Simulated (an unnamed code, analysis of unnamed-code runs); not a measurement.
# V_Br (0) in a 54-atom cell of LiBr (Fm-3m), part 2 of 2

How does the lattice of LiBr (Fm-3m) respond to V_Br at charge 0, and which states lie at the filling edge? The model is a cell of 54 host atoms with 1 Br taken out.

unnamed code; plane-wave PAW DFT, PBE; relaxation and single points of a defect supercell.

So far: The structure; Relaxing the atoms, PBE.

## 3. Single point on the relaxed structure

Level of this step: plane-wave PAW DFT, PBE; single point of a neutral defect supercell on the structure relaxed with PBE (unnamed code).

Defect states can disperse in a cell of this size, so the energy is taken again at a 2×2×2 shifted mesh, on the relaxed structure. This run also reports how far each state near the gap is spread, and the spin density at the nuclei.

The sampling is now a 2×2×2 shifted mesh.

Contents of q0_M1.point/input.yaml:

```yaml
crystal:
  checkpoint: "../q0_M1.relax_smeared.run"
  host: checkpoint
basis:
  ecutwfc: 420
  xc_grid: 2
hamiltonian:
  xc: pbe
kpoints:
  mp_grid: { grid: [2, 2, 2], shift: [0.5, 0.5, 0.5] }
magnetization:
  spin_polarized: true
  initial_magnetization: 1
  spin_locking: { lock_magnetization: hard }
scf:
  occupations: { method: fermi_dirac, width: 0.01 }
  max_iter: 100
output:
  forces: true
  eigenvalues: true
  charged_corrections:
    epsilon: 3.56
    static_epsilon: 12.63
    defect_position: [0.5, 0.5, 0.5]
  eigenstates: { localisation: true }
  populations: true
  efg: {}
  band_densities: [{ bands: [v1, v1] }, { bands: [c1, c1] }]
  write_density: true
  write_potential: true
  volumetric_format: npy
  elf: true
checkpoint:
  read: "../q0_M1.relax_smeared.run"
  write: "../q0_M1.point.run"
  compress: false
  write_wavefunctions: false
  write_every: 100000
```

On the command line:

```bash
$ dft run input.yaml --threads 4 --pin off --max-ram 7536MiB --backend cpu --events-out ev --progress --plain --runs-dir out
```

Numbers of over 12 decimals in the logs are rounded to 6 here.

Log:

```text
[...]
crystal.checkpoint: the structure is that of <dir>, a `relax` run, at its step 3: its result, under pbe at a charge of 0 e; 53 atoms read, 0 with a starting moment; crystal.structure_sha256 for this input is
[...]
Crystal: 53 atoms, lattice volume = 1128.480 Å³
Basis set: ecut = 420 eV, 22123 PW (Γ), exchange–correlation on 160×160×160 points (8 copies of the dense FFT grid, shifted against one another)
Bands: 185, of which v1, the nominal top of the filled ones, is band 132 counted from 1 (131 counted from 0)
Symmetry: 1 space group operations
[...]
k-points: 4 of 8 (time reversal used)
[...]
Stability of the state it starts from, as read at its close in the collinear treatment: not read negative (Ritz values of 1 − χ₀K, real part plus size of imaginary part, from 1.0 to 1.1, by its mixing steps under no symmetry); [...]
Starting moments: Σ|m| = 1 μB on 53 of 53 sites; this step starts from the density that it was given
[...]
SCF iter   1: F=—  HF=-77968.763675 eV  |F-HF|=—  |Δ(HF+E_count)|=         —  Δρ=7.27e-4 (↑7.27e-4 ↓6.95e-4)  dr2=4.50e-2  dr2_m=3.14e-4  M=1.000 μB ∫|m|=1.018 μB  β_m=0.30  ethr=1.25e-5  ⟨swp⟩=13.4  Hψ=14891  notcnv=0  defer=80
eigensolver tolerance schedule calibrated: the retry pair's looser diagonalisation under-reported the residual by θ = 0.27 (0.11/decade); [...]
[...]
SCF iter   2: F=—  HF=-77968.757603 eV  |F-HF|=—  |Δ(HF+E_count)|=   6.07e-3  Δρ=4.90e-4 (↑4.90e-4 ↓4.56e-4)  dr2=2.11e-2  dr2_m=1.64e-4  M=1.000 μB ∫|m|=1.016 μB  β_m=0.61  ethr=1.25e-5  ⟨swp⟩=2.0  Hψ=1729  notcnv=0  defer=208
[...]
SCF iter   6: F=-77968.753391 eV  HF=-77968.753391 eV  |F-HF|=3.39e-9  |Δ(HF+E_count)|=   2.07e-7  Δρ=7.38e-7 (↑7.38e-7 ↓7.12e-7)  dr2=3.60e-8  dr2_m=2.08e-10  M=1.000 μB ∫|m|=1.015 μB  ethr=2.93e-11  ⟨swp⟩=26.2  Hψ=14601  notcnv=0
SCF 1 converged in 6 iterations: F = -77968.753391 eV  dr2 = 3.60e-8
[...]
SCF converged after 6 iterations
[...]
Magnetization: 1.0000 μB (132.0000 up, 131.0000 down)
Absolute magnetization: 1.0145 μB (∫|ρ↑−ρ↓|, with the PAW one-centre terms)
[...]
Per-site moments (μB) at R_I (Å): [(5.9092773524692835e-5, 1.133384), (0.000438777, 1.135660), (0.00138731, 1.135701), [... 50 left out ...]
Free energy (F): -77968.753391 eV
[...]
Internal energy: -77968.753391 eV  (E = F + TS)
E sigma→0 (E₀):  -77968.753391 eV
Fermi energy:    5.900234 (↑ 6.322670, ↓ 3.987864) eV
[...]
--- Forces (eV/Å), atoms counted from 1 ---
  atom   1  Li     0.00277780     0.00200292     0.00163769
  atom   2  Br    -0.00021282     0.00257260    -0.00472987
  [... 21 atoms left out ...]
  atom  24  Br     0.00157379     0.01811183    -0.01751745
  [... 3 atoms left out ...]
  atom  28  Li    -0.00186851     0.00046995     0.05871377
  atom  29  Br     0.01350131     0.01722394    -0.00131645
  [... 2 atoms left out ...]
  atom  32  Li     0.00243876     0.05340693    -0.00169327
  [... 1 atom left out ...]
  atom  34  Li    -0.05509616     0.00203306    -0.00178948
  [... 4 atoms left out ...]
  atom  39  Br    -0.01824093     0.01427101    -0.00464223
  [... 4 atoms left out ...]
  atom  44  Li     0.05911826    -0.00221061    -0.00007980
  atom  45  Br     0.00045795     0.01985057     0.01572082
  atom  46  Li     0.00377377    -0.05706491     0.00008660
  [... 3 atoms left out ...]
  atom  50  Li     0.00250705     0.00180861    -0.05793383
  [... 3 atoms left out ...]
  max |Σ_I F_I| component: 3.59e-6 eV/Å
--- PAW observables at the nuclei: V_zz in 10²¹ V/m², potentials from the cell's mean, atoms counted from 1 ---
  [... 46 lines on atoms farther from the defect left out ...]
  atom  24  Br V_zz =    +0.958932   η = 0.0904   by run symmetry: allowed
            electrostatic potential = -4905.036397 V   contact ρ = 293236.910868 e/Å³   contact ρ_s (e/Å³): all electrons +0.462134, valence +0.450825
  [... 6 lines on atoms farther from the defect left out ...]
  atom  28  Li V_zz =    +0.011038   η = 0.1509   by run symmetry: allowed
[...]
atom  29  Br V_zz =    +1.134656   η = 0.1108   by run symmetry: allowed
[...]
atom  32  Li V_zz =    +0.009941   η = 0.0298   by run symmetry: allowed
[...]
atom  34  Li V_zz =    +0.010581   η = 0.0504   by run symmetry: allowed
[...]
atom  39  Br V_zz =    +1.069323   η = 0.1047   by run symmetry: allowed
[...]
atom  44  Li V_zz =    +0.009626   η = 0.3253   by run symmetry: allowed
[...]
atom  45  Br V_zz =    +1.080023   η = 0.0721   by run symmetry: allowed
[...]
atom  46  Li V_zz =    +0.010181   η = 0.0153   by run symmetry: allowed
[...]
atom  50  Li V_zz =    +0.010423   η = 0.1666   by run symmetry: allowed
[...]
--- Band table (eV; the first three rows and the last of 8) ---
[...]
[... further k-points left out ...]
--- Löwdin populations: 53 sites ---
  site symbol       q [e]    m [muB]
     0     Li      2.3786     0.0014
     1     Br      7.5573     0.0004
  [... 21 atoms left out ...]
    23     Br      7.5593     0.0117
  [... 3 atoms left out ...]
    27     Li      2.4248     0.0876
    28     Br      7.5593     0.0116
  [... 2 atoms left out ...]
    31     Li      2.4268     0.0909
  [... 1 atom left out ...]
    33     Li      2.4264     0.0904
  [... 4 atoms left out ...]
    38     Br      7.5594     0.0117
  [... 4 atoms left out ...]
    43     Li      2.4249     0.0881
    44     Br      7.5592     0.0116
    45     Li      2.4258     0.0893
  [... 3 atoms left out ...]
    49     Li      2.4257     0.0891
  [... 3 atoms left out ...]
  spilling = 0.007498 (of n_electrons = 263.000000)
--- Band densities, each state counted as filled ---
  window                                       electrons  max residual (eV)  cut levels
  bands: [v1, v1]                    1.000000 + 1.000000             1.1e-4           0
  bands: [c1, c1]                    1.000000 + 1.000000             4.5e-4           0
```

Run time: 36 s. Hardware: 4 threads of AMD EPYC 9R45, shared host; peak memory 4.3 GiB; 2.1 min of CPU time.

Under PBE at a 2×2×2 shifted mesh the largest force component on this structure is 0.06 eV/Å.

States next to the filling edge at the first k-point, on the run's own zero (eigenstates.tsv). The participation number counts the atoms that a state is spread over, of 53; bands count from 0.

```
spin  band  energy (eV)  occupation  participation  largest share on  share
down   125        1.554        1.00           20.1              Br20   0.10
down   126        1.592        1.00           26.9              Br24   0.06
down   127        1.619        1.00           25.9              Br29   0.05
down   128        1.619        1.00           25.7              Br14   0.05
down   129        1.723        1.00           27.5               Br6   0.05
down   130        1.725        1.00           27.2              Br41   0.05
down   131        6.237        0.00           14.9              Li32   0.10
down   132        7.155        0.00           48.1               Li1   0.04
down   133        7.538        0.00           47.8              Li23   0.03
down   134        7.684        0.00           45.4               Br2   0.03
down   135        7.872        0.00           49.4               Li1   0.03
  up   126        1.588        1.00           27.1              Br24   0.06
  up   127        1.615        1.00           26.1              Br49   0.05
  up   128        1.615        1.00           25.9              Br14   0.05
  up   129        1.721        1.00           27.3               Br6   0.05
  up   130        1.722        1.00           26.9              Br41   0.05
  up   131        5.362        1.00           10.8              Li32   0.12
  up   132        7.082        0.00           49.8               Li1   0.03
  up   133        7.511        0.00           44.6              Li23   0.03
  up   134        7.592        0.00           41.6              Li44   0.04
  up   135        7.842        0.00           46.6              Li50   0.04
  up   136        7.843        0.00           46.5              Li34   0.04
```

Under PBE at the first k-point of a 2×2×2 shifted mesh, the highest filled state is spin up, spread over 11 of 53 atoms, and the lowest empty one, 0.88 eV above it, is spin down, spread over 15 of 53 atoms.

Valence electrons by atom (Löwdin), nearest atoms first, with the excess over far atoms of the same element, which can also hold differences between inequivalent host sites (the log counts sites from 0):

```
atom  distance from the centre (Å)  electrons  excess
Li46                          2.75      2.426   0.049
Li34                          2.76      2.426   0.049
Li32                          2.76      2.427   0.050
Li50                          2.77      2.426   0.049
Li44                          2.77      2.425   0.048
Li28                          2.77      2.425   0.048
Br24                          3.86      7.559   0.000
Br45                          3.86      7.559   0.000
```

The atoms' spheres hold 0.24 of the 1 μB, none over 0.03 μB.

Contact couplings A = (2/3) μ0 ge μB gN μN ρs / (2S h), for each element's most abundant magnetic isotope:

```
atom  isotope  distance from the centre (Å)  contact spin density (e/Å³)  A (MHz)
Br26     79Br                          3.87                        0.491     81.7
Br33     79Br                          3.87                        0.489     81.4
Br45     79Br                          3.86                        0.488     81.3
Br29     79Br                          3.87                        0.486     80.9
Br10     79Br                          3.87                        0.485     80.8
Br22     79Br                          3.87                        0.480     79.9
Br16     79Br                          3.88                        0.466     77.6
Br31     79Br                          3.88                        0.463     77.1
Br24     79Br                          3.86                        0.462     77.0
Br12     79Br                          3.87                        0.461     76.8
```

Spin density in the ac plane at fractional y = 0.500, through the centre, with atoms of Br within 0.45 Å of it.

Ten even steps from '0' (-0.01 × 1e-2 e/Å³) to '9' (3.16 × 1e-2 e/Å³), each cell a mean:
```
000000000000000000000000000000000
000000000000000000000000000000000
000000000000000000000000000000000
000000000000000000000000000000000
000000010000000000000000000000000
000000100000000000000000000000000
000000000001111100000000000000000
000000000112333321000000000000000
000000000124556554210000000000000
000000000134678876532100000000000
000000000124688998764210000000000
000000010013578999976420001000000
000000010012468999987531001000000
000000000001246788887542000000000
000000000000123567776542100000000
000000000000001234554431100000000
000000000000000011222211000000000
000000000000000000011100000000000
000000000000000110000000001100000
000000000000000000000000000000000
000000000000000000000000000000000
000000000000000010000000000000100
000000000000000000000000000000000
000000000000000000000000000000000
```
Columns run along a (11.7 Å), rows up along c (11.7 Å). Atoms in or near the plane, at fractional coordinates: Br at (0.17, 0.17), Br at (0.17, 0.50), Br at (0.17, 0.83), Br at (0.50, 0.17), Br at (0.50, 0.83), Br at (0.83, 0.17), Br at (0.83, 0.50), Br at (0.83, 0.83).

Electrostatic potential energy in the ac plane at fractional y = 0.500, through the centre, with atoms of Br within 0.45 Å of it. With pseudopotentials it is smooth inside the atoms' cores, unlike the true potential.

Values in eV, 13 rows by 16 columns, each cell a mean:
```
  7   4   3   7   7   7   5   3   6   7   7   6   2   4   7   7
  6 -17 -53 -20   6   7  -3 -50 -34   3   7   4 -37 -48  -6   7
  7  -1 -47 -55  -2   7   5 -32 -61 -15   7   7 -13 -57 -35   5
  7   7   4  -3   4   7   7   6  -2   2   7   7   7   2   0   6
  7   6   6   7   7   8   8   8   8   7   7   7   6   7   7   7
  6 -11 -33  -5   7   8   8   9   8   8   7   4 -25 -24   3   7
  7  -8 -62 -54   0   7   8   9   9   9   8   6 -31 -68 -29   6
  7   6  -4 -18   1   7   7   8   9   8   8   7   5 -14 -12   5
  7   7   7   7   7   7   7   7   8   8   8   7   7   7   7   7
  6  -3 -10   4   7   7   1 -13  -1   7   7   5 -10  -6   6   7
  7 -17 -66 -39   4   7  -2 -58 -57  -5   7   4 -40 -65 -19   6
  7   4 -24 -38  -1   7   6 -10 -39 -11   6   7  -1 -35 -25   5
  7   7   7   5   6   7   7   7   6   6   7   7   7   6   5   7
```
Columns run along a (11.7 Å; values clipped at the 3rd and 97th percentile), rows up along c (11.7 Å). Atoms in or near the plane, at fractional coordinates: Br at (0.17, 0.17), Br at (0.17, 0.50), Br at (0.17, 0.83), Br at (0.50, 0.17), Br at (0.50, 0.83), Br at (0.83, 0.17), Br at (0.83, 0.50), Br at (0.83, 0.83).

ELF of down spins in the ac plane at fractional y = 0.500, through the centre, with atoms of Br within 0.45 Å of it. It is the smooth field of the valence electrons, not physical close to the nuclei.

Ten even steps from '0' (0.00) to '9' (0.87), each cell a mean:
```
136764200001367642000014676420000
379999751003799997510037999985100
379976997203799779962038996699720
159930289611599202896116993028961
027982159941279721698412798316984
102699899972037998999610269989996
100147899873003689997410014689974
001111245653100246653100111124431
136764211111000011110014676410000
379999852000000000000147999974100
379966997410000000000258996699620
159930279852000000000148982028961
026983159973100000000025897216984
102699999973100000000001479989996
100136899751000000000000014789974
001111244310123321000123211124431
146764200001467775200257776420000
379999852003799998730158999985100
389966997203799668972038996699620
169930289611599302896116982028961
027983169941269831698412798316984
102699899962026999999610269989996
100146899741001368987410014689874
001101244310011012443100110124431
```
Columns run along a (11.7 Å), rows up along c (11.7 Å). Atoms in or near the plane, at fractional coordinates: Br at (0.17, 0.17), Br at (0.17, 0.50), Br at (0.17, 0.83), Br at (0.50, 0.17), Br at (0.50, 0.83), Br at (0.83, 0.17), Br at (0.83, 0.50), Br at (0.83, 0.83).

## 4. A run that was set up wrongly

The same state is set up once more, with less care.

Contents of q0_M1.try0/input.yaml:

```yaml
crystal:
  lattice:
    - [0.0, 8.26332067, 8.26332067]
    - [8.26332067, 0.0, 8.26332067]
    - [8.26332067, 8.26332067, 0.0]
  atoms:
    - { symbol: Li, position: [-0.00034983, -5.089e-05, -0.00053472] }
    - { symbol: Br, position: [0.16634449, 0.16733481, 0.16613109] }
[... 9 atom lines left out ...]
    - { symbol: Br, position: [0.16834331, 0.50038617, 0.8309063] }
[... 11 atom lines left out ...]
    - { symbol: Br, position: [0.49954082, 0.16924226, 0.83056343] }
[... 1 atom line left out ...]
    - { symbol: Br, position: [0.49984121, 0.50002781, 0.16892967] }
[... 1 atom line left out ...]
    - { symbol: Li, position: [0.33157526, 0.33300223, 0.66732109] }
    - { symbol: Br, position: [0.49947807, 0.50052638, 0.83087814] }
[... 2 atom lines left out ...]
    - { symbol: Li, position: [0.33336839, 0.66692539, 0.33287594] }
[... 1 atom line left out ...]
    - { symbol: Li, position: [0.33283105, 0.66725989, 0.66623734] }
[... 4 atom lines left out ...]
    - { symbol: Br, position: [0.8310967, 0.16924945, 0.49951557] }
[... 4 atom lines left out ...]
    - { symbol: Li, position: [0.66754615, 0.33219524, 0.33251854] }
    - { symbol: Br, position: [0.8306683, 0.50069, 0.49930477] }
    - { symbol: Li, position: [0.66694832, 0.33314057, 0.66638564] }
[... 3 atom lines left out ...]
    - { symbol: Li, position: [0.66691277, 0.66777667, 0.33169498] }
[... 2 atom lines left out ...]
    - { symbol: Br, position: [0.83290033, 0.83402218, 0.83274962] }
  host:
    repeats: [3, 3, 3]
    atoms:
      - { symbol: Li, position: [0.0, 0.0, 0.0] }
      - { symbol: Br, position: [0.5, 0.5, 0.5] }
basis:
  ecutwfc: 420
  xc_grid: 2
hamiltonian:
  xc: pbe
  hubbard: { sites: [{ species: Li, l: f, u_eff: 4.0 }] }
kpoints:
  mp_grid: { grid: [1, 1, 1] }
magnetization:
  spin_polarized: true
  initial_magnetization: 1
  spin_locking: { lock_magnetization: hard }
scf:
  occupations: { method: fermi_dirac, width: 0.01 }
  max_iter: 60
output:
  forces: true
  eigenvalues: true
  charged_corrections:
    epsilon: 3.56
    static_epsilon: 12.63
    defect_position: [0.5, 0.5, 0.5]
```

Log:

```text
Error: inconsistent input (hamiltonian.hubbard.sites[].l, hamiltonian.hubbard.sites[].shell): the file of Li doesn't list 4f, and it can't be added: PBE doesn't bind the shell 4f of the free atom, whose level lies at +0.99 eV. [...]
```

The job ended after 0.04 s (4 threads; peak memory 0.12 GiB).

The input was rejected at the start.

The program's message: “Error: inconsistent input (hamiltonian.hubbard.sites[].l, hamiltonian.hubbard.sites[].shell): the file of Li doesn't list 4f, and it can't be added: PBE doesn't bind the shell 4f of the free atom, who …”

The fault put into the input: a U on a shell that isn't there.

What was changed: hamiltonian.hubbard = {"sites": [{"species": "Li", "l": "f", "u_eff": 4.0}]}.

From the caveats of place-levels on the PBE run of this state at a 2×2×2 shifted mesh, each cut to its opening words:

- charge 0 (1 μB): its alignment with the host at atomic sites is doubtful: the cell is too small to show whether the defect's potential has decayed: take a larger one

## 5. Results

```
charge                                                                 : 0
total moment                                                           : 1.00 μB, locked in the input
energy gained in the first finished relaxation of this state as set up : 0.10 eV, from the randomly displaced start
largest displacement from the ideal sites                              : 0.03 Å
atoms nearest to the centre                                            : Li 2.75, Li 2.76, Li 2.76, Li 2.77, Li 2.77, Li 2.77 Å
highest filled state at the first k-point                              : spin up, spread over 11 of 53 atoms
lowest empty state at the first k-point                                : 0.88 eV above it, spin down, spread over 15 of 53 atoms
largest contact hyperfine coupling                                     : 82 MHz (79Br, Br26)
```

In words: At charge 0 the cell relaxes by 0.10 eV from its start (a figure that depends in part on that start) in its first finished relaxation; after the last one (PBE) atoms stand up to 0.03 Å from the ideal sites; at the first k-point the highest filled state is spread over 11 of 53 atoms and the lowest empty one lies 0.88 eV above it. place-levels (PBE) holds charge 0 at 1 μB, and puts (+1/0) at 3.99 eV above the valence top, with a gap of 4.91 eV. The energy fell by 0.105 eV from the randomly displaced start; against the sites as typed, Br26 ends farthest off, by 0.03 Å, once the mean shift is taken out. Limits: PBE makes the gap too small and tends to spread out bound carriers.

[Logs are printed without paths, hosts, clocks, repeated set-up lines and the standing remarks that a program may print on its own settings, such as how far it seeks lower states.]

[Hosts, paths, dates, database ids (printed as entryN), source tags and the programs' standing remarks are cut or masked in the printed files.]

[A defect's name tells the site on which it was built; relaxed atoms can leave that site.]

[For some hosts the program warned that the k-mesh of the response run may be too coarse for force constants and the static dielectric constant; such warnings are not shown here.]
